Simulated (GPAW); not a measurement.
# Angle-resolved view of monolayer Bi2Te3, part 2 of 4

Wanted: the bands by layer, the work function or ionisation potential, and valence spectra of monolayer Bi2Te3. Spin–orbit coupling is left out of the bands unless a step names it.

GPAW 26.7.0; DFT, PBEsol, PAW datasets of GPAW, plane waves, scalar-relativistic.

So far: The starting structure; The crystal that the slab is cut from.

## (3) Relaxation

System of this step: Bi2Te3. The cell holds 5 atoms: 3 Te and 2 Bi. Cell: a = 4.386 Å, b = 4.386 Å, c = 22.553 Å, α = 90.0°, β = 90.0°, γ = 120.0°. It derives from Bi2Te3. How the cell was made: sheets cut from a layered crystal; 1 sheet. Regions: L1, 1 atom (1 Te); L2, 1 atom (1 Bi); L3, 1 atom (1 Te); rest, 2 atoms (1 Bi and 1 Te). Vacuum lies along c.

The cut or typed positions aren't at rest, and spectra shift with geometry, so the relaxation comes first.

run.py

```python
import json
import numpy as np
from ase import Atoms
from ase.parallel import paropen
from gpaw import GPAW, PW, FermiDirac, Mixer, MixerDif, setup_paths
from ase.constraints import FixAtoms
from ase.optimize import BFGS

setup_paths.insert(0, '.')
atoms = Atoms(['Te', 'Bi', 'Te', 'Bi', 'Te'],
              cell=[[4.386, 0.0, 0.0], [-2.193, 3.798387, 0.0], [0.0, 0.0, 22.55309]],
              scaled_positions=[[0.333333, 0.666667, 0.667451], [0.0, 0.0, 0.590149], [0.666667, 0.333333, 0.5], [0.333333, 0.666667, 0.409851], [0.0, 0.0, 0.332549]],
              pbc=(True, True, True))
params = dict(mode=PW(420),
              xc='PBEsol',
              kpts={'size': (6, 6, 1), 'gamma': True},
              occupations=FermiDirac(0.02),
              nbands=-8,
              maxiter=200,
              txt='gs.txt',
              mixer=Mixer(0.05, 8, 80))
atoms.calc = calc = GPAW(**params)
opt = BFGS(atoms, trajectory='relax.traj', logfile='relax.log')
done = opt.run(fmax=0.03, steps=45)
atoms.get_potential_energy()
ef = calc.get_fermi_level()
nk, ns = len(calc.get_ibz_k_points()), calc.get_number_of_spins()
out = dict(free=atoms.get_potential_energy(force_consistent=True), ef=ef, nel=calc.get_number_of_electrons(), cell=atoms.cell[:], frac=atoms.get_scaled_positions(wrap=False),
           eig=[[calc.get_eigenvalues(k, s) for k in range(nk)] for s in range(ns)], forces=atoms.get_forces(apply_constraint=False), done=bool(done))
out['v'] = calc.get_electrostatic_potential().mean(axis=(0, 1))
with paropen('out.json', 'w') as f:
    json.dump(out, f, default=lambda a: a.tolist())
```

Run with:

```sh
gpaw-setup -f PBEsol Te > setup.log
gpaw-setup -f PBEsol Bi > setup.log
OMP_NUM_THREADS=1 mpirun -n 4 gpaw python run.py > run.log
```

Numbers of over 12 decimals in the logs are rounded to 6 here.

The log of the run:

```text
__  _  _
 | _ |_)|_||  |
 |__||  | ||/\| - 26.7.0

units:  Angstrom and eV
cores:  4
OpenMP: True

Versions:

Paths:

Git-hashes:

OMP_NUM_THREADS: 1

Environment variables:
  GPAW_CPUPY:          False
  GPAW_DEBUG:          False
  GPAW_MPI_BACKEND:    cgpaw
  GPAW_MPI_OPTIONS:    None
  GPAW_NO_C_EXTENSION: False
  GPAW_NO_GPU_MPI:     False
  GPAW_TRACE:          False
  GPAW_USE_GPUS:       False

Input parameters:
  mode=PW(ecut=420.0),
  kpts=MonkhorstPack(size=(6, 6, 1), gamma=True),
  maxiter=200,
  mixer=Pulay(name='pulay', nmaxold=8, beta=0.05, weight=80, sigma=0.015, g_ss=None),
  nbands=-8,
  occupations=Occupations(name='fermi-dirac', width=0.02, fixmagmom=False),
  xc=XC(name='PBEsol')

Diagonalizing LCAO Hamiltonian
Converting LCAO to pw mode

         Te

       Bi

             Te

         Bi

       Te

Atoms  # Å, Bohr magnetons
|   | symbol |         x |        y |         z |    initial magnetic moments |
|---|--------|-----------|----------|-----------|-----------------------------|
| 0 |     Te | -0.000002 | 2.532259 | 15.053082 | ( 0.0000,  0.0000,  0.0000) |
| 1 |     Bi |  0.000000 | 0.000000 | 13.309684 | ( 0.0000,  0.0000,  0.0000) |
| 2 |     Te |  2.193002 | 1.266128 | 11.276545 | ( 0.0000,  0.0000,  0.0000) |
| 3 |     Bi | -0.000002 | 2.532259 |  9.243406 | ( 0.0000,  0.0000,  0.0000) |
| 4 |     Te |  0.000000 | 0.000000 |  7.500008 | ( 0.0000,  0.0000,  0.0000) |

Unit cell  # Å
| periodic |         x |        y |         z |   lengths |     angles |
|----------|-----------|----------|-----------|-----------|------------|
|      yes |  4.386000 | 0.000000 |  0.000000 |  4.386000 |  90.000000 |
|      yes | -2.193000 | 3.798387 |  0.000000 |  4.386000 |  90.000000 |
|      yes |  0.000000 | 0.000000 | 22.553090 | 22.553090 | 120.000003 |

Number of symmetries: 1
Symmetry operations  # r_c * U_cc + t_c -> r_c
|   | kind |            matrix            |
|---|------|------------------------------|
| 0 |  E   |  1, 0, 0,  0, 1, 0,  0, 0, 1 |

BZ-sampling:
  Number of BZ points: 36
  Number of IBZ points: 20

  Monkhorst-Pack size: [6, 6, 1]
  Monkhorst-Pack shift: [0.083333, 0.083333, 0.0]

K-points  # in reciprocal-cell coordinates
|     |                                coordinates |     weight |
|-----|--------------------------------------------|------------|
|   0 | (  0.00000000,   0.00000000,   0.00000000) | 0.02777778 |
|   1 | (  0.00000000,   0.16666667,   0.00000000) | 0.05555556 |
|   2 | (  0.00000000,   0.33333333,   0.00000000) | 0.05555556 |
|   3 | (  0.00000000,   0.50000000,   0.00000000) | 0.02777778 |
|   4 | (  0.16666667,  -0.33333333,   0.00000000) | 0.05555556 |
|   5 | (  0.16666667,  -0.16666667,   0.00000000) | 0.05555556 |
|   6 | (  0.16666667,   0.00000000,   0.00000000) | 0.05555556 |
|   7 | (  0.16666667,   0.16666667,   0.00000000) | 0.05555556 |
|   8 | (  0.16666667,   0.33333333,   0.00000000) | 0.05555556 |
|   9 | (  0.16666667,   0.50000000,   0.00000000) | 0.05555556 |
| ... |                                            |            |
|  19 | (  0.50000000,   0.50000000,   0.00000000) | 0.02777778 |

Plane wave coefficients: 7437
Cutoff: 420.0 eV

Spin-components: 1 (collinear spins)
Bands:           32
Projectors:      27
Spin-degeneracy: 2
Datatype:        complex128

  Storage: CPU
  Wave functions: 76_154_880 bytes (19_038_720 per core)
  Projectors: 59_496_000 bytes (14_874_000 per core)

Parallelization:
  kpt:    4
  domain: 1
  band:   1

Density:
  Valence electrons: 48.0
  Components: 1
  Grid points: [ 21  21 108]
  Charge: 0.0  # |e|

Potential:
  Grid points: [ 21  21 108]

species:
  Te:
    name:    Tellurium
    Z:       52.0
    valence: 6
    core:    46
    charge:  0.0  # [|e|]
    compensation charges:
      type: gauss
      rc: 0.36  # [Å]
      lmax: 2
    cutoffs:
      filter: 2.09  # [Å]
      core: 3.17  # [Å]
    projectors
    | kind |    occ | energy [eV] | rcut [Å] |
    |------|--------|-------------|----------|
    |   5s |  2.000 |     -15.132 |    1.180 |
    |   5p |  4.000 |      -5.970 |    1.196 |
    |    s |        |      12.080 |    1.180 |
    |    p |        |      21.241 |    1.196 |
    |    d |        |       0.000 |    1.238 |

    Using partial waves for Te as LCAO basis

  Bi:
    name:    Bismuth
    Z:       83.0
    valence: 15
    core:    68
    charge:  0.0  # [|e|]
    compensation charges:
      type: gauss
      rc: 0.38  # [Å]
      lmax: 2
    cutoffs:
      filter: 2.23  # [Å]
      core: 2.33  # [Å]
    projectors
    | kind |    occ | energy [eV] | rcut [Å] |
    |------|--------|-------------|----------|
    |   6s |  2.000 |     -14.443 |    1.286 |
    |   6p |  3.000 |      -4.606 |    1.275 |
    |   5d | 10.000 |     -27.097 |    1.349 |
    |    s |        |      12.769 |    1.286 |
    |    p |        |      22.605 |    1.275 |
    |    d |        |       0.114 |    1.349 |

    Using partial waves for Bi as LCAO basis

Reference energy: -1723523.518190  # eV

eigensolver:
  PPCG
  Converge bands: occupied
  niter=2

density mixing:
  Pulay-Mixer
  Linear mixing parameters: 0.05
  Old densities: 8
  Fourier metric: weight=80, sigma=0.015

occupation numbers:
  Fermi-Dirac:
    width: 0.0200  # eV

poisson solver:
  ecut: 3360.0  # eV

xc functional:
  name: PBEsol with 2 nearest neighbor stencil

Initialization done in: 1.565 s

convergence criteria:
- Maximum [total energy] change in last 3 cyles: 0.0005 eV / valence electron
- Maximum integral of absolute [dens]ity change: 0.0001 electrons / valence electron
- Maximum integral of absolute [eigenst]ate change: 4e-08 eV^2 / valence electron
maximum number of iterations: 200

SCF iterations
|iter     |     time |      energy | eigst |  dens |
|---------|----------|-------------|-------|-------|
|iter:   1|       0s |  -22.067778 | -0.37 |       |
|iter:   2|       1s |  -21.989562 | -2.03 | -1.31 |
|iter:   3|       2s |  -21.844538 | -2.93 | -1.37 |
|iter:   4|       3s |  -21.785814 | -2.97 | -1.51 |
|iter:   5|       3s |  -21.785249 | -3.97 | -1.76 |
|iter:   6|       4s |  -21.783702c| -3.44 | -1.80 |
|iter:   7|       5s |  -21.783794c| -4.62 | -2.43 |
|iter:   8|       6s |  -21.783461c| -4.41 | -2.56 |
|iter:   9|       6s |  -21.783477c| -5.66 | -3.34 |
|iter:  10|       7s |  -21.783503c| -6.39 | -3.38 |
|iter:  11|       8s |  -21.783601c| -5.44 | -3.43 |
|iter:  12|       9s |  -21.783600c| -6.70 | -4.09c|
|iter:  13|       9s |  -21.783604c| -6.73 | -4.14c|
|iter:  14|      10s |  -21.783604c| -7.35 | -4.43c|
[...]
|iter:   7|      46s |  -21.798356c| -7.46c| -3.98 |
|iter:   8|      47s |  -21.798356c| -7.97c| -4.31c|

Converged in 8 steps
SCF loop duration: 5.648 s (0.706 s/step)
Energy contributions relative to reference atoms: (reference = -1723523.518190)

Energy contributions:
  Kinetic:          51.516992
  Coulomb:         -50.709974
  Zero:             -2.497322
  External:          0.000000
  Xc:              -20.108052
  Entropy:          -0.000000
  Spinorbit:         0.000000
  ----------------------------
  Free energy:     -21.798356
  Extrapolated:    -21.798356

dipole moment: (34.353608, -0.059317, -0.003585)  # |e|*Ang

Fermi level: -0.195
Eigenvalues  # (at kpt = [0.000, 0.000, 0.000])
| band index |      eig [eV] | occ [0-2] |
|------------|---------------|-----------|
[...]
|        ... |               |           |
[...]
Gap: 0.905 eV
Transition (v -> c):
  (s=0, k=1, n=23, [0.00, 0.17, 0.00]) -> (s=0, k=0, n=24, [0.00, 0.00, 0.00])
Direct/indirect transitions are different
Direct gap: 1.228 eV
Transition at: (s=0, k=0, n=23, [0.00, 0.00, 0.00])

Forces  # eV/Ang
|        x |        y |        z |
|----------|----------|----------|
[...]
Force computation time: 0.081  # s

         Te

       Bi

             Te

         Bi

       Te

Atoms  # Å, Bohr magnetons
|   | symbol |         x |         y |         z |    initial magnetic moments |
|---|--------|-----------|-----------|-----------|-----------------------------|
| 0 |     Te |  0.000001 |  2.532256 | 14.951359 | ( 0.0000,  0.0000,  0.0000) |
| 1 |     Bi | -0.000001 | -0.000000 | 13.258054 | ( 0.0000,  0.0000,  0.0000) |
| 2 |     Te |  2.192996 |  1.266132 | 11.276513 | ( 0.0000,  0.0000,  0.0000) |
| 3 |     Bi |  0.000001 |  2.532257 |  9.295158 | ( 0.0000,  0.0000,  0.0000) |
| 4 |     Te | -0.000000 |  0.000000 |  7.601630 | ( 0.0000,  0.0000,  0.0000) |

Unit cell  # Å
| periodic |         x |        y |         z |   lengths |     angles |
|----------|-----------|----------|-----------|-----------|------------|
|      yes |  4.386000 | 0.000000 |  0.000000 |  4.386000 |  90.000000 |
|      yes | -2.193000 | 3.798387 |  0.000000 |  4.386000 |  90.000000 |
|      yes |  0.000000 | 0.000000 | 22.553090 | 22.553090 | 120.000003 |

Initialization done in: 0.192 s

convergence criteria:
- Maximum [total energy] change in last 3 cyles: 0.0005 eV / valence electron
- Maximum integral of absolute [dens]ity change: 0.0001 electrons / valence electron
- Maximum integral of absolute [eigenst]ate change: 4e-08 eV^2 / valence electron
maximum number of iterations: 200

SCF iterations
|iter     |     time |      energy | eigst |  dens |
|---------|----------|-------------|-------|-------|
|iter:   1|      47s |  -21.806288c| -2.13 |       |
[...]
|iter:   9|      54s |  -21.797654c| -6.85 | -3.66 |
|iter:  10|      54s |  -21.797654c| -7.80c| -4.31c|

Converged in 10 steps
SCF loop duration: 7.556 s (0.756 s/step)
Energy contributions relative to reference atoms: (reference = -1723523.518190)

Energy contributions:
  Kinetic:          55.017222
  Coulomb:         -53.624912
  Zero:             -2.499303
  External:          0.000000
  Xc:              -20.690660
  Entropy:          -0.000000
  Spinorbit:         0.000000
  ----------------------------
  Free energy:     -21.797654
  Extrapolated:    -21.797654

dipole moment: (34.358136, -0.058747, -0.001417)  # |e|*Ang

Fermi level: -0.227
Eigenvalues  # (at kpt = [0.000, 0.000, 0.000])
| band index |      eig [eV] | occ [0-2] |
|------------|---------------|-----------|
[...]
|        ... |               |           |
[...]
Gap: 0.854 eV
Transition (v -> c):
  (s=0, k=1, n=23, [0.00, 0.17, 0.00]) -> (s=0, k=0, n=24, [0.00, 0.00, 0.00])
Direct/indirect transitions are different
Direct gap: 1.235 eV
Transition at: (s=0, k=0, n=23, [0.00, 0.00, 0.00])

Forces  # eV/Ang
|        x |        y |        z |
|----------|----------|----------|
[...]
|  0.00002 | -0.00001 |  0.00093 |  # Te   2
| -0.00001 |  0.00000 | -0.05017 |  # Bi   3
| -0.00000 |  0.00000 | -0.03232 |  # Te   4

Force computation time: 0.080  # s

         Te

       Bi

             Te

         Bi

       Te

Atoms  # Å, Bohr magnetons
|   | symbol |         x |         y |         z |    initial magnetic moments |
|---|--------|-----------|-----------|-----------|-----------------------------|
| 0 |     Te |  0.000000 |  2.532257 | 14.976233 | ( 0.0000,  0.0000,  0.0000) |
| 1 |     Bi | -0.000001 | -0.000000 | 13.277971 | ( 0.0000,  0.0000,  0.0000) |
| 2 |     Te |  2.192997 |  1.266130 | 11.276521 | ( 0.0000,  0.0000,  0.0000) |
| 3 |     Bi | -0.000000 |  2.532258 |  9.275182 | ( 0.0000,  0.0000,  0.0000) |
| 4 |     Te | -0.000000 |  0.000000 |  7.576800 | ( 0.0000,  0.0000,  0.0000) |

Unit cell  # Å
| periodic |         x |        y |         z |   lengths |     angles |
|----------|-----------|----------|-----------|-----------|------------|
|      yes |  4.386000 | 0.000000 |  0.000000 |  4.386000 |  90.000000 |
|      yes | -2.193000 | 3.798387 |  0.000000 |  4.386000 |  90.000000 |
|      yes |  0.000000 | 0.000000 | 22.553090 | 22.553090 | 120.000003 |

Initialization done in: 0.191 s

convergence criteria:
- Maximum [total energy] change in last 3 cyles: 0.0005 eV / valence electron
- Maximum integral of absolute [dens]ity change: 0.0001 electrons / valence electron
- Maximum integral of absolute [eigenst]ate change: 4e-08 eV^2 / valence electron
maximum number of iterations: 200

SCF iterations
|iter     |     time |      energy | eigst |  dens |
|---------|----------|-------------|-------|-------|
|iter:   1|      55s |  -21.805421c| -2.69 |       |
|iter:   2|      56s |  -21.803062c| -4.27 | -2.56 |
|iter:   3|      57s |  -21.801537c| -5.12 | -2.72 |
|iter:   4|      58s |  -21.800148c| -4.75 | -2.82 |
|iter:   5|      58s |  -21.800123c| -6.16 | -3.12 |
|iter:   6|      59s |  -21.800000c| -5.93 | -3.18 |
|iter:   7|      60s |  -21.799995c| -6.84 | -3.51 |
|iter:   8|      61s |  -21.799989c| -7.40c| -3.59 |
|iter:   9|      62s |  -21.799986c| -7.18 | -3.76 |
|iter:  10|      62s |  -21.799986c| -7.60c| -4.18c|

Converged in 10 steps
SCF loop duration: 7.593 s (0.759 s/step)
Energy contributions relative to reference atoms: (reference = -1723523.518190)

Energy contributions:
  Kinetic:          53.405175
  Coulomb:         -52.282672
  Zero:             -2.498999
  External:          0.000000
  Xc:              -20.423491
  Entropy:          -0.000000
  Spinorbit:         0.000000
  ----------------------------
  Free energy:     -21.799986
  Extrapolated:    -21.799986

dipole moment: (34.356917, -0.059077, -0.000179)  # |e|*Ang

Fermi level: -0.248
Eigenvalues  # (at kpt = [0.000, 0.000, 0.000])
| band index |      eig [eV] | occ [0-2] |
|------------|---------------|-----------|
[...]
|        ... |               |           |
[...]
|         24 |         0.193 |     0.000 |
|         25 |         0.869 |     0.000 |
|         26 |         0.869 |     0.000 |
|         27 |         1.634 |     0.000 |
|         28 |         1.894 |     0.000 |
|         29 |         1.894 |     0.000 |
|         30 |         4.248 |     0.000 |
|         31 |         4.450 |     0.000 |

Gap: 0.876 eV
Transition (v -> c):
  (s=0, k=1, n=23, [0.00, 0.17, 0.00]) -> (s=0, k=0, n=24, [0.00, 0.00, 0.00])
Direct/indirect transitions are different
Direct gap: 1.231 eV
Transition at: (s=0, k=0, n=23, [0.00, 0.00, 0.00])

Forces  # eV/Ang
|        x |        y |        z |
|----------|----------|----------|
| -0.00001 |  0.00001 | -0.00054 |  # Te   0
|  0.00000 | -0.00000 |  0.01279 |  # Bi   1
|  0.00001 | -0.00001 | -0.00090 |  # Te   2
| -0.00000 |  0.00000 | -0.01278 |  # Bi   3
| -0.00000 | -0.00000 |  0.00262 |  # Te   4

Force computation time: 0.081  # s
```

Elapsed: 66 s, on 4 MPI ranks of AMD EPYC 9R45, shared host; 4.4 min of CPU time.

The steps of the relaxation:

```
step  energy less that of the first step (eV)  largest force (eV/Å)
   1                                   0.0000                0.2787
   2                                  -0.0026                0.2410
   3                                  -0.0095                0.1087
   4                                  -0.0099                0.1464
   5                                  -0.0106                0.1309
   6                                  -0.0132                0.0764
   7                                  -0.0148                0.0851
   8                                  -0.0141                0.0502
   9                                  -0.0164                0.0128
```

The atoms that moved most (Å):

```
atom     dx     dy      dz  length
 Te1  0.000  0.000  -0.077   0.077
 Te5  0.000  0.000   0.077   0.077
 Bi4  0.000  0.000   0.032   0.032
 Bi2  0.000  0.000  -0.032   0.032
```

The relaxed structure:

```cif
data_structure
_symmetry_space_group_name_H-M 'P 1'
_symmetry_Int_Tables_number 1
_cell_length_a 4.3860
_cell_length_b 4.3860
_cell_length_c 22.5531
_cell_angle_alpha 90.000
_cell_angle_beta 90.000
_cell_angle_gamma 120.000
_cell_volume 375.73
loop_
_atom_site_label
_atom_site_type_symbol
_atom_site_fract_x
_atom_site_fract_y
_atom_site_fract_z
_atom_site_occupancy
Te1 Te 0.33333 0.66667 0.66404 1
Bi2 Bi 0.00000 0.00000 0.58874 1
Te3 Te 0.66667 0.33333 0.50000 1
Bi4 Bi 0.33333 0.66667 0.41126 1
Te5 Te 0.00000 0.00000 0.33595 1
```

This step gave:

- free energy: -21.80 eV
- Fermi energy: -0.2478 eV
- gap on the k-mesh: 0.8761 eV
- ionisation potential, upper face: 5.498 eV
- upper vacuum level less the lowest empty level (Kohn–Sham affinity): 4.622 eV
- ionisation potential, lower face: 5.498 eV

The relaxation ends 3.3 meV an atom lower, with a reported largest force of 0.013 eV/Å.

(Continued in part 3 of 4.)

[Logs are printed without paths, hosts, clocks, repeated set-up lines and the standing remarks that a program may print on its own settings, such as how far it seeks lower states.]

[Hosts, paths, dates, database ids (printed as entryN), source tags and the programs' standing remarks are cut or masked in the printed files.]

[Maps of the electrostatic potential energy from the unnamed code leave out the sawtooth potential of an applied field or a dipole correction, so their vacuum need not be flat; work functions include it.]
